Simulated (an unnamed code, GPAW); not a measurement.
# Accuracy in the optics of PtS2 (model structure)

Settings are changed, step by step, from a base run on PtS2 (model structure). The structure is a model built here, which may or may not match a known phase. The cell is first relaxed with the unnamed code.

Method: DFT, revPBE, plane-wave PAW (GPAW data sets), scalar-relativistic, RPA, optical limit, in GPAW 26.7.0.

This is a report of a sequence of runs, with most program output left out.

**1. Set-up**

The cell holds 3 atoms: 1 Pt and 2 S. Cell: a = 3.457 Å, b = 3.457 Å, c = 28.499 Å, α = 90.0°, β = 90.0°, γ = 120.0°. All Se replaced by S in a single layer of PtSe2. Vacuum lies along c. The height across the vacuum is the one that the program set for its solve, not the one typed.

**2. Relaxation**

The structure was built or cut out here, so it is relaxed before any spectrum is computed.

This step: DFT, revPBE, plane-wave PAW, default files, scalar-relativistic, relaxation (unnamed code).

input.yaml

```yaml
crystal:
  lattice:
    - [3.4565851068, -2.9e-09, 0.0]
    - [-1.7282925509, 2.9934905142, 0.0]
    - [0.0, 0.0, 18.531]
  atoms:
    - { symbol: Pt, position: [0.3333333333, 0.6666666667, 0.5] }
    - { symbol: S, position: [0.0, 0.0, 0.5633871] }
    - { symbol: S, position: [0.6666666667, 0.3333333333, 0.4366129] }
  periodic: [true, true, false]
kpoints:
  mp_grid: { grid: [7, 7, 1] }
scf:
  occupations: { method: fermi_dirac, width: 0.05 }
hamiltonian:
  xc: revpbe
output:
  forces: true
  stress: true
relax:
  f_tol: 0.02
  max_steps: 50
  cell: {}
```

Run with:

```sh
dft run input.yaml --threads 1 --pin off --max-ram 4096MiB --backend cpu --events-out ev --progress --plain --runs-dir out
```

Run time: 13 s. Hardware: 1 thread of Arm Neoverse V2, shared host; peak memory 0.45 GiB.

With the open boundary the program solves in a cell lengthened to 28.5 Å along the normal; volumes below are of that cell.

Relaxation path:

```
step  energy less that of the first step (eV)  largest force component (eV/Å)  volume (Å³)
   1                                   0.0000                          1.9572       294.88
   2                                  -0.3593                          0.0692       313.13
   3                                  -0.3655                          0.0244       318.69
   4                                  -0.3655                          0.0044       318.74
  5*                                  -0.3664                          0.0039       318.74
```

Relaxation steps marked * repeat the geometry before them on a plane-wave basis chosen anew for their cell, so energy and pressure can jump there.

The run keeps the 12 symmetry operations that it works with, so distortions that break them were not tested.

```
cell as run  before  after  change
      a (Å)   3.457  3.594  +4.0 %
      b (Å)   3.457  3.594  +4.0 %
```

The atoms that moved most (Å, along periodic axes as changes of fractional coordinates times the final cell, across vacuum about the mean position):

```
atom     dx     dy      dz  length
  S2  0.000  0.000   0.055   0.055
  S3  0.000  0.000  -0.055   0.055
```

The relaxed structure:

```xyz
3
Lattice="3.5937 0.0000 0.0000 -1.7968 3.1122 0.0000 0.0000 0.0000 28.4985" Properties=species:S:1:pos:R:3
Pt    0.0000    2.0748    9.2655
S     0.0000    0.0000   10.4950
S     1.7968    1.0374    8.0360
```

The relaxation ends with a largest force component of 0.0039 eV/Å.

**3. Ground state**

First the ground state: is it a metal or has it a gap?

This step: DFT, revPBE, plane-wave PAW (GPAW data sets), scalar-relativistic, ground state (GPAW 26.7.0).

The cell differs from the one that the last finished run ended in (c 28.499 → 18.531 Å).

gs.py

```python
from ase import Atoms
from ase.dft.bandgap import bandgap
from gpaw import GPAW, PW, FermiDirac

atoms = Atoms(['Pt', 'S', 'S'],
              cell=[[3.593691691818, -0.000000003001, 0.000000000000],
                    [-1.796845843310, 3.112228299984, 0.000000000000],
                    [0.000000000000, 0.000000000000, 18.531000000000]],
              scaled_positions=[[0.333333333333, 0.666666666667, 0.500000000000],
                                [0.000000000000, 0.000000000000, 0.566348532300],
                                [0.666666666667, 0.333333333333, 0.433651467700]],
              pbc=[True, True, False])
atoms.calc = GPAW(mode=PW(450), xc='revPBE', kpts={'size': (7, 7, 1), 'gamma': True},
                  occupations=FermiDirac(0.05), maxiter=150, txt='gs.txt')
print('energy (eV)', atoms.get_potential_energy())
print('Fermi level (eV)', atoms.calc.get_fermi_level())
print('valence electrons', atoms.calc.get_number_of_electrons())
print('gap (eV)', bandgap(atoms.calc, output=None)[0])
print('direct gap (eV)', bandgap(atoms.calc, direct=True, output=None)[0])
atoms.calc.write('gs.gpw')
```

Run with:

```sh
OMP_NUM_THREADS=1 python gs.py
```

This step gave:

- energy: -14.64 eV
- Fermi energy: -1.955 eV
- gap on the k-mesh: 1.872 eV
- direct gap on the mesh: 1.999 eV
- electrons: 28

There is a gap, 1.87 eV on this mesh (points off the mesh can give less), so no carriers' term is needed.

**4. Bands for the response**

The response needs many more empty bands than the density does.

This step: DFT, revPBE, plane-wave PAW (GPAW data sets), scalar-relativistic, bands at fixed density (GPAW 26.7.0).

nscf.py

```python
from ase.dft.bandgap import bandgap
from gpaw import GPAW, FermiDirac

calc = GPAW('gs.gpw').fixed_density(kpts={'size': (18, 18, 1), 'gamma': True}, nbands=56, convergence={'bands': 50},
                                    occupations=FermiDirac(0.001), txt='nscf.txt')
print('gap (eV)', bandgap(calc, output=None)[0])
print('direct gap (eV)', bandgap(calc, direct=True, output=None)[0])
print('top band over the Fermi level (eV)', min(calc.get_eigenvalues(kpt=k)[49] for k in range(len(calc.get_ibz_k_points()))) - calc.get_fermi_level())
calc.write('full.gpw', mode='all')
```

Run with:

```sh
OMP_NUM_THREADS=1 python nscf.py
```

Read-outs, printed or worked out from the files:

```
gap on the k-mesh      : 1.753 eV
direct gap on the mesh : 1.860 eV
```

**5. Dielectric function, RPA**

Transitions between filled and empty bands, summed over the zone, give the optical response, so mesh, band count and broadening shape it.

The induced potential is part of this response.

This step: DFT, revPBE, plane-wave PAW (GPAW data sets), scalar-relativistic, RPA, optical limit (GPAW 26.7.0).

df.py

```python
from gpaw.response.df import DielectricFunction

df = DielectricFunction('full.gpw', frequencies={'type': 'nonlinear', 'domega0': 0.03, 'omega2': 8},
                        ecut=30,
                        eta=0.15,
                        nbands=50,
                        truncation='2D',
                        txt='df.txt')
for direction in ['x', 'z']:
    df.get_polarizability(xc='RPA', direction=direction, filename=f'df_{direction}.csv')
```

Run with:

```sh
OMP_NUM_THREADS=1 python df.py
```

Read-outs, printed or worked out from the files:

- static polarisability along x: 5.393 Å
- strongest absorbance peak: 7.077 eV
- peak absorbance: 14.37 %

Values under the direct gap are tails of Lorentzian lines. Absorbance of the free sheet, E ∥ x against photon energy; read off at these points:

photon energy (eV), absorbance of the free sheet, E ∥ x (%) and a bar:
```
      0.0        0.0 
      1.0        0.2 
      2.0        8.9 ###################
      2.3       12.2 ##########################
      3.0       11.1 #######################
      4.0        8.7 ##################
      5.0        4.6 ##########
      6.0        5.6 ############
      7.0       14.2 ##############################
      8.0        8.4 ##################
      9.0        4.7 ##########
     10.0        5.5 ############
     11.0        6.4 ##############
     12.0        9.2 ####################
     12.2        9.4 ####################
     13.0        8.4 ##################
     14.0        6.2 #############
     15.0        5.2 ###########
     16.0        5.3 ###########
     17.0        4.8 ##########
     18.0        3.7 ########
```

**6. Coarser mesh, 12×12×1**

The spectrum is a sum over the zone, so the mesh is the first thing to converge.

This step: DFT, revPBE, plane-wave PAW (GPAW data sets), scalar-relativistic, bands at fixed density (GPAW 26.7.0).

nscf.py: that of step 4 with these lines changed.

```diff
@@ -3,3 +3,3 @@
 
-calc = GPAW('gs.gpw').fixed_density(kpts={'size': (18, 18, 1), 'gamma': True}, nbands=56, convergence={'bands': 50},
+calc = GPAW('gs.gpw').fixed_density(kpts={'size': (12, 12, 1), 'gamma': True}, nbands=56, convergence={'bands': 50},
                                     occupations=FermiDirac(0.001), txt='nscf.txt')
```

Run with:

```sh
OMP_NUM_THREADS=1 python nscf.py
```

Numbers from this step:

```
gap on the k-mesh      : 1.749 eV
direct gap on the mesh : 1.886 eV
```

Against step 4 (now k-mesh 12×12×1), the direct gap on the mesh goes from 1.86 eV to 1.89 eV.

**7. Dielectric function on the coarser mesh, 12×12×1**

A change of the response mesh tests the sum over the zone.

This step: DFT, revPBE, plane-wave PAW (GPAW data sets), scalar-relativistic, RPA, optical limit (GPAW 26.7.0).

df.py: that of step 5 with these lines changed.

```diff
@@ -8,3 +8,3 @@
                         txt='df.txt')
-for direction in ['x', 'z']:
+for direction in ['x']:
     df.get_polarizability(xc='RPA', direction=direction, filename=f'df_{direction}.csv')
```

Run with:

```sh
OMP_NUM_THREADS=1 python df.py
```

Numbers from this step:

* static polarisability along x: 5.388 Å

The sum runs over mesh points 0.17 Å⁻¹ apart with no interpolation, so peaks are partly noise of the mesh and static values carry its error.

The runs together. Absorbance of the free sheet against photon energy; read off at these points:

```
photon energy (eV)  base run (%)  dielectric function on the coarser mesh, 12×12×1 (%)
               0.0             0                                                     0
               1.0         0.190                                                 0.189
               2.0          8.87                                                  8.72
               2.2          11.9                                                  13.3
               2.3          12.2                                                  11.5
               3.0          11.1                                                  10.7
               4.0          8.68                                                  8.42
               5.0          4.57                                                  4.42
               6.0          5.60                                                  5.55
               7.0          14.2                                                  14.5
               8.0          8.37                                                  8.25
               9.0          4.66                                                  4.89
              10.0          5.45                                                  5.42
              11.0          6.40                                                  6.09
              12.0          9.25                                                  9.17
              12.2          9.44                                                  9.51
              13.0          8.44                                                  8.18
              14.0          6.19                                                  6.28
              15.0          5.20                                                  5.35
              16.0          5.27                                                  5.21
              17.0          4.76                                                  4.61
              18.0          3.74                                                  3.78
```

The static polarisability stays at 5.39 Å.

**8. Summary of results**

```yaml
static_polarisability_along_x: 5.39 Å
strongest_absorbance_peak: 7.08 eV
peak_absorbance: 14.4 %
```

The static polarisability changes by under 1 % in “dielectric function on the coarser mesh, 12×12×1”. In the base run the highest peak of the absorbance is 14.4 % of normally incident light, at 7.08 eV (E ∥ x, up to 18 eV). Excitons and phonon-assisted transitions are missing; revPBE gaps are as a rule too small, which pulls the onset down and the polarisability up. Spin-orbit coupling is left out although heavy atoms are present. The sum runs over mesh points, so small or evenly spaced maxima can still be ripples of the mesh. The curves end at 18 eV, about where the summed bands run out. GPAW gives the polarisability directly, with the Coulomb interaction cut off across the sheet. In this version of GPAW the matrix elements of the optical limit are incomplete, which can lower ε − 1 by up to a tenth where first-row anions or d states rule, and shift it by more in d metals.

[Machine, clock and banner lines and Python warnings are left out of the logs.]

[Logs are printed without paths, hosts, clocks, repeated set-up lines and the standing remarks that a program may print on its own settings, such as how far it seeks lower states.]

[Hosts, paths, dates, database ids (printed as entryN), source tags and the programs' standing remarks are cut or masked in the printed files.]
